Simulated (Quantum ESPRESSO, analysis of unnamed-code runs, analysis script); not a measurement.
# Zn_Al in AlN (P6_3mc): levels and formation energies (Quantum ESPRESSO)

Aim: transition levels and formation energies of Zn_Al in AlN (P6_3mc), from a cell of 72 host atoms with 1 Al taken out and 1 Zn put in.

Main program and level: Quantum ESPRESSO 7.5; Quantum ESPRESSO plane-wave DFT, PBEsol, GBRV 1.5 PBEsol potentials.

**1. Starting point**

The cell holds 72 atoms: 35 Al, 36 N and 1 Zn. Its edges and angles: a = 9.345 Å, b = 9.345 Å, c = 9.978 Å, α = 90.0°, β = 90.0°, γ = 120.0°. It derives from AlN (space group P6_3mc). Nearest the centre at fractional (0.444, 0.556, 0.500): Zn34 at 0.00 Å, N11 at 1.89 Å, N43 at 1.89 Å, N35 at 1.89 Å, N40 at 1.90 Å, Al9 at 3.08 Å, Al13 at 3.08 Å, Al41 at 3.08 Å.

Structure file:

```xyz
72
Lattice="9.3450 0.0000 0.0000 -4.6725 8.0930 0.0000 0.0000 0.0000 9.9778" Properties=species:S:1:pos:R:3 pbc="T T T"
Al    1.5575    0.8992    2.4901
Al    0.0000    1.7984    4.9845
N     1.5575    0.8992    4.3946
N     0.0000    1.7984    1.9002
Al    1.5575    0.8992    7.4790
Al    0.0000    1.7984    9.9734
N     1.5575    0.8992    9.3835
N     0.0000    1.7984    6.8891
Al    0.0000    3.5969    2.4901
Al   -1.5575    4.4961    4.9845
N     0.0000    3.5969    4.3946
N    -1.5575    4.4961    1.9002
Al    0.0000    3.5969    7.4790
Al   -1.5575    4.4961    9.9734
N     0.0000    3.5969    9.3835
N    -1.5575    4.4961    6.8891
Al   -1.5575    6.2945    2.4901
Al   -3.1150    7.1938    4.9845
N    -1.5575    6.2945    4.3946
N    -3.1150    7.1938    1.9002
Al   -1.5575    6.2945    7.4790
Al   -3.1150    7.1938    9.9734
N    -1.5575    6.2945    9.3835
N    -3.1150    7.1938    6.8891
Al    4.6725    0.8992    2.4901
Al    3.1150    1.7984    4.9845
N     4.6725    0.8992    4.3946
N     3.1150    1.7984    1.9002
Al    4.6725    0.8992    7.4790
Al    3.1150    1.7984    9.9734
N     4.6725    0.8992    9.3835
N     3.1150    1.7984    6.8891
Al    3.1150    3.5969    2.4901
Zn    1.5575    4.4961    4.9845
N     3.1150    3.5969    4.3946
N     1.5575    4.4961    1.9002
Al    3.1150    3.5969    7.4790
Al    1.5575    4.4961    9.9734
N     3.1150    3.5969    9.3835
N     1.5575    4.4961    6.8891
Al    1.5575    6.2945    2.4901
Al    0.0000    7.1938    4.9845
N     1.5575    6.2945    4.3946
N     0.0000    7.1938    1.9002
Al    1.5575    6.2945    7.4790
Al    0.0000    7.1938    9.9734
N     1.5575    6.2945    9.3835
N     0.0000    7.1938    6.8891
Al    7.7875    0.8992    2.4901
Al    6.2300    1.7984    4.9845
N     7.7875    0.8992    4.3946
N     6.2300    1.7984    1.9002
Al    7.7875    0.8992    7.4790
Al    6.2300    1.7984    9.9734
N     7.7875    0.8992    9.3835
N     6.2300    1.7984    6.8891
Al    6.2300    3.5969    2.4901
Al    4.6725    4.4961    4.9845
N     6.2300    3.5969    4.3946
N     4.6725    4.4961    1.9002
Al    6.2300    3.5969    7.4790
Al    4.6725    4.4961    9.9734
N     6.2300    3.5969    9.3835
N     4.6725    4.4961    6.8891
Al    4.6725    6.2945    2.4901
Al    3.1150    7.1938    4.9845
N     4.6725    6.2945    4.3946
N     3.1150    7.1938    1.9002
Al    4.6725    6.2945    7.4790
Al    3.1150    7.1938    9.9734
N     4.6725    6.2945    9.3835
N     3.1150    7.1938    6.8891
```

Known beforehand: the electronic dielectric constant, (4.51, 4.51, 4.73) along x, y and z, and the static one, (8.19, 8.19, 9.69) along x, y and z, from a response run on this crystal (DFPT, PBEsol, ph.x of Quantum ESPRESSO) at that run's own cell.

The cell's shortest repeat is 9.3 Å.

**2. Quantum ESPRESSO: the charge states**

Each charge needs its own total energy at its own relaxed structure. These runs start from structures relaxed at a lower cutoff in the same cell. A uniform background keeps charged cells neutral.

Method: Quantum ESPRESSO plane-wave DFT, PBEsol, GBRV 1.5 PBEsol potentials. One state in full; the table below says how the others differ.

File pw.in:

```
&CONTROL
  calculation = 'relax'
  prefix = 'pwscf'
  outdir = './tmp'
  pseudo_dir = './pseudo'
  tprnfor = .true.
  disk_io = 'low'
  nstep = 70
  forc_conv_thr = 0.00097
  etot_conv_thr = 0.0001
/
&SYSTEM
  ibrav = 0
  nat = 72
  ntyp = 3
  ecutwfc = 40
  ecutrho = 324
  nbnd = 157
  occupations = 'fixed'
  tot_charge = -1
  nosym = .true.
/
&ELECTRONS
  conv_thr = 7d-08
  electron_maxstep = 100
  mixing_beta = 0.5
/
&IONS
  ion_dynamics = 'bfgs'
/
ATOMIC_SPECIES
Al    26.9815 al_pbesol_v1.uspp.F.UPF
N     14.0070 n_pbesol_v1.2.uspp.F.UPF
Zn    65.3800 zn_pbesol_v1.uspp.F.UPF
CELL_PARAMETERS angstrom
   9.3449669907   -0.0000000009    0.0000000000
  -4.6724836458    8.0929788935    0.0000000000
   0.0000000000    0.0000000000    9.9778323650
ATOMIC_POSITIONS crystal
Al     0.2233564982    0.1118237707    0.2500580890
Al     0.1122100073    0.2233975468    0.4992500612
[... 6 atom lines left out ...]
Al     0.2233017945    0.4448947179    0.2501074945
Al     0.1121986437    0.5545377508    0.4991711180
N      0.2100448648    0.4379609935    0.4364320467
[... 1 atom line left out ...]
Al     0.2239004006    0.4448281321    0.7504983782
[... 19 atom lines left out ...]
Al     0.5565530591    0.4452603584    0.2500859442
Zn     0.4450417388    0.5565380646    0.5013429866
N      0.5622085544    0.4389308045    0.4364269160
[... 1 atom line left out ...]
Al     0.5562510595    0.4449208879    0.7505105370
[... 2 atom lines left out ...]
N      0.4457026317    0.5557237940    0.7045424500
Al     0.5566501582    0.7788813821    0.2499143562
[... 1 atom line left out ...]
N      0.5629151244    0.7913346221    0.4362604105
[... 1 atom line left out ...]
Al     0.5562969925    0.7775701584    0.7504941596
[... 26 atom lines left out ...]
N      0.7791569665    0.8891144371    0.6907718307
K_POINTS crystal
1
0.25 0.25 0.25 1.0
```

File pp_potential.in:

```
&INPUTPP
  prefix = 'pwscf'
  outdir = './tmp'
  filplot = 'potential.dat'
  plot_num = 11
/
&PLOT
  nfile = 1
  filepp(1) = 'potential.dat'
  iflag = 3
  output_format = 6
  fileout = 'potential.cube'
/
```

Started as:

```sh
$ OMP_NUM_THREADS=1 mpirun -n 2 pw.x -in pw.in > pw.out
$ OMP_NUM_THREADS=1 mpirun -n 2 pp.x -in pp_potential.in > pp_potential.out
```

The program printed:

```text
[shortened: banners, details of potentials and solvers, and blank lines are left out]
     bravais-lattice index     =            0
     lattice parameter (alat)  =      17.6594  a.u.
     unit-cell volume          =    5092.3587 (a.u.)^3
     number of atoms/cell      =           72
     number of atomic types    =            3
     number of electrons       =       306.00
     number of Kohn-Sham states=          157
     kinetic-energy cutoff     =      40.0000  Ry
     charge density cutoff     =     324.0000  Ry
     scf convergence threshold =      7.0E-08
     mixing beta               =       0.5000
     number of iterations used =            8  plain     mixing
     energy convergence thresh.=      1.0E-04
     force convergence thresh. =      9.7E-04
     Exchange-correlation= SLA  PW   PSX  PSC
                           (   1   4  10   8   0   0   0)
     nstep                     =           70
     crystal axes: (cart. coord. in units of alat)
               a(1) = (   1.000000  -0.000000   0.000000 )
               a(2) = (  -0.500000   0.866025   0.000000 )
               a(3) = (   0.000000   0.000000   1.067723 )
     PseudoPot. # 1 for Al read from file:
     al_pbesol_v1.uspp.F.UPF
     Pseudo is Ultrasoft + core correction, Zval =  3.0
[...]
PseudoPot. # 2 for N  read from file:
     n_pbesol_v1.2.uspp.F.UPF
     Pseudo is Ultrasoft + core correction, Zval =  5.0
     PseudoPot. # 3 for Zn read from file:
     zn_pbesol_v1.uspp.F.UPF
     Pseudo is Ultrasoft, Zval = 20.0
[...]
atomic species   valence    mass     pseudopotential
     Al                3.00    26.98150     Al( 1.00)
[...]
k = 0.2500 0.4330 0.2341 ( 21770 PWs)   bands (ev):
  -115.5630 -69.9047 -69.9038 -69.9018  -7.8218  -7.5199  -7.4461  -7.3515
[...]
highest occupied, lowest unoccupied level (ev):     7.3225   12.1994
!    total energy              =   -1424.75434593 Ry
     estimated scf accuracy    <          2.3E-09 Ry
[...]
convergence has been achieved in  12 iterations
     Forces acting on atoms (cartesian axes, Ry/au):
     atom    1 type  1   force =    -0.00012915    0.00011323   -0.00001369
[...]
Total force =     0.007634     Total SCF correction =     0.000047
[...]
number of scf cycles    =   1
     number of bfgs steps    =   0
     energy             new  =   -1424.7543459260 Ry
     new trust radius        =       0.0033366608 bohr
[...]
ATOMIC_POSITIONS (crystal)
Al               0.2233528868        0.1118311744        0.2500573630
[...]
Self-consistent Calculation
[...]
k = 0.2500 0.4330 0.2341 ( 21770 PWs)   bands (ev):
  -115.5503 -69.8923 -69.8911 -69.8893  -7.8215  -7.5194  -7.4463  -7.3513
[...]
highest occupied, lowest unoccupied level (ev):     7.3279   12.1992
!    total energy              =   -1424.75443414 Ry
[...]
convergence has been achieved in   7 iterations
     Forces acting on atoms (cartesian axes, Ry/au):
     atom    1 type  1   force =    -0.00000944    0.00005306   -0.00000968
[...]
Total force =     0.003582     Total SCF correction =     0.000022
[...]
bfgs converged in   3 scf cycles and   2 bfgs steps
[...]
End of BFGS Geometry Optimization
     Final energy             =   -1424.7544341353 Ry
[...]
ATOMIC_POSITIONS (crystal)
Al               0.2233522165        0.1118421999        0.2500574420
[...]
JOB DONE.
```

Run time: 8.6 min. Hardware: 2 MPI ranks of Arm Neoverse N1, shared host; peak memory 2 GiB.

The runs, on 2 MPI ranks of Arm Neoverse N1, shared host:

```
charge  moment held (μB)                k-points  occupations    outcome  force calls  largest force component (eV/Å)     time
    −1           no spin  one point at (¼, ¼, ¼)        fixed  converged            3                           0.024  8.6 min
     0                 1  one point at (¼, ¼, ¼)        fixed  converged            4                           0.023   24 min
```

**3. Corrections and levels**

A charged cell interacts with its periodic copies and the background. The energy of a point charge, screened by the host's static dielectric constant, removes the leading part. The potential at far atoms (Gaussian weight of 0.7 Å), less the host's and less the model's, gives a shift, which enters times the charge.

The host is the defect-free supercell at the same k-points; band edges come from the unit cell, dense mesh. Chemical potentials: Al (fcc), N (N2 molecule) and Zn (hcp), in the same program.

Quantum ESPRESSO, by state, in eV:

| charge | moment (μB) | energy over the host, electrons at the valence top | point-charge term | shift at far sites | its spread | correction |
| --- | --- | --- | --- | --- | --- | --- |
| −1 | 0 | -6179.91 | 0.261 | 0.107 | 0.026 | 0.154 |
| 0 | 1 | -6180.17 | 0.000 | 0.060 | 0.035 | 0.000 |

Potentials at atomic sites for charge −1, some of the atoms:

```csv
atom,"distance from the model charge, at the starting site (Å)",potential less the host's (eV),point-charge model (eV)
N11,1.995,0.539,0.315
Al33,3.072,0.210,0.071
Al10,3.100,0.198,0.053
Al58,3.112,0.202,0.052
N8,3.649,0.061,-0.009
N64,3.663,0.061,-0.010
Al69,4.378,-0.011,-0.064
N44,4.397,0.066,-0.065
N47,4.774,0.036,-0.063
Al49,5.358,0.039,-0.086
Al29,5.369,-0.011,-0.086
N71,5.683,-0.015,-0.112
Al30,5.881,-0.010,-0.104
N20,6.210,0.015,-0.110
Al22,7.344,-0.049,-0.130
```

Levels between the charges obtained, the lowest state of each, in eV from the valence top:

| level | corrected | uncorrected |
| --- | --- | --- |
| (0/−1) | 0.415 | 0.261 |

Limit set by the element alone; other compounds of these elements are not counted. Chemical potentials from the elements' reference states: Al 0.00 eV, N -2.98 eV, Zn 0.00 eV. Formation energy by charge state (Al-rich; gap 4.08 eV):

```csv
charge,at valence top (eV),at conduction bottom (eV),correction included (eV)
0,4.65,4.65,0.00
−1,5.07,0.99,0.15
```

(Fermi level (eV), lowest formation energy (eV)): (0.00, 4.65), (0.37, 4.65), (0.74, 4.33), (1.11, 3.96), (1.48, 3.59), (1.85, 3.22), (2.22, 2.84), (2.59, 2.47), (2.96, 2.10), (3.33, 1.73), (3.71, 1.36), (4.08, 0.99)

Limit set by the element alone; other compounds of these elements are not counted. Chemical potentials from the elements' reference states: N 0.00 eV, Al -2.98 eV, Zn 0.00 eV. Formation energy by charge state (N-rich; gap 4.08 eV):

| charge | at valence top (eV) | at conduction bottom (eV) | correction included (eV) |
| --- | --- | --- | --- |
| 0 | 1.67 | 1.67 | 0.00 |
| −1 | 2.08 | -1.99 | 0.15 |

```csv
Fermi level (eV),lowest formation energy (eV)
0.00,1.67
0.37,1.67
0.74,1.34
1.11,0.97
1.48,0.60
1.85,0.23
2.22,-0.14
2.59,-0.51
2.96,-0.88
3.33,-1.25
3.71,-1.62
4.08,-1.99
```

**4. What came out**

| Property | Result |
| --- | --- |
| gap of the host | 4.08 eV |
| formation energy at charge 0, Fermi level at the valence top, the exchanged atoms from their elements | 4.65 eV |
| formation energy at charge minus 1, Fermi level at the valence top, the exchanged atoms from their elements | 5.07 eV |

**Reading.** With Quantum ESPRESSO, Zn_Al has (0/−1) at 0.42 eV from the valence top, in doubt (see the remarks), in a gap of 4.08 eV (charges −1 to 0 were run). The largest correction, 0.154 eV at charge −1, is 0.261 eV from the point charge and -0.107 eV from the shift. (0/−1) stands at 0.42 eV corrected and at 0.20 eV with the shift of the neutral cell alone; the second value is within 0.25 eV of a band edge or past it. The correction assumes a bound carrier. At this k-point the host supercell misses the unit cell's energy on a dense mesh by 0.016 eV an atom, so the levels may move on a mesh. Under N-rich conditions the lowest formation energy of the charges run is negative for Fermi levels from 2.08 to 4.08 eV. The foreign element is taken from its own standard phase; compounds that it forms with the host's elements would lower its chemical potential, for oxides and fluorides by several eV, and raise these energies as much. Where the chemical potentials rest on the N2 molecule, as in the limit rich in that element, it is taken at 0 K, with no correction of the binding and no zero-point energy. Limits: one k-point off the zone centre stands for the whole zone; PBEsol makes the gap too small and tends to spread out bound carriers.

[Logs are printed without paths, hosts, clocks, repeated set-up lines and the standing remarks that a program may print on its own settings, such as how far it seeks lower states.]

[Hosts, paths, dates, database ids (printed as entryN), source tags and the programs' standing remarks are cut or masked in the printed files.]

[Where a table of states has a column of steps, it counts the stored structures, which are thinned; the runs took as many ionic steps or more.]

[For some hosts the program warned that the k-mesh of the response run may be too coarse for force constants and the static dielectric constant; such warnings are not shown here.]
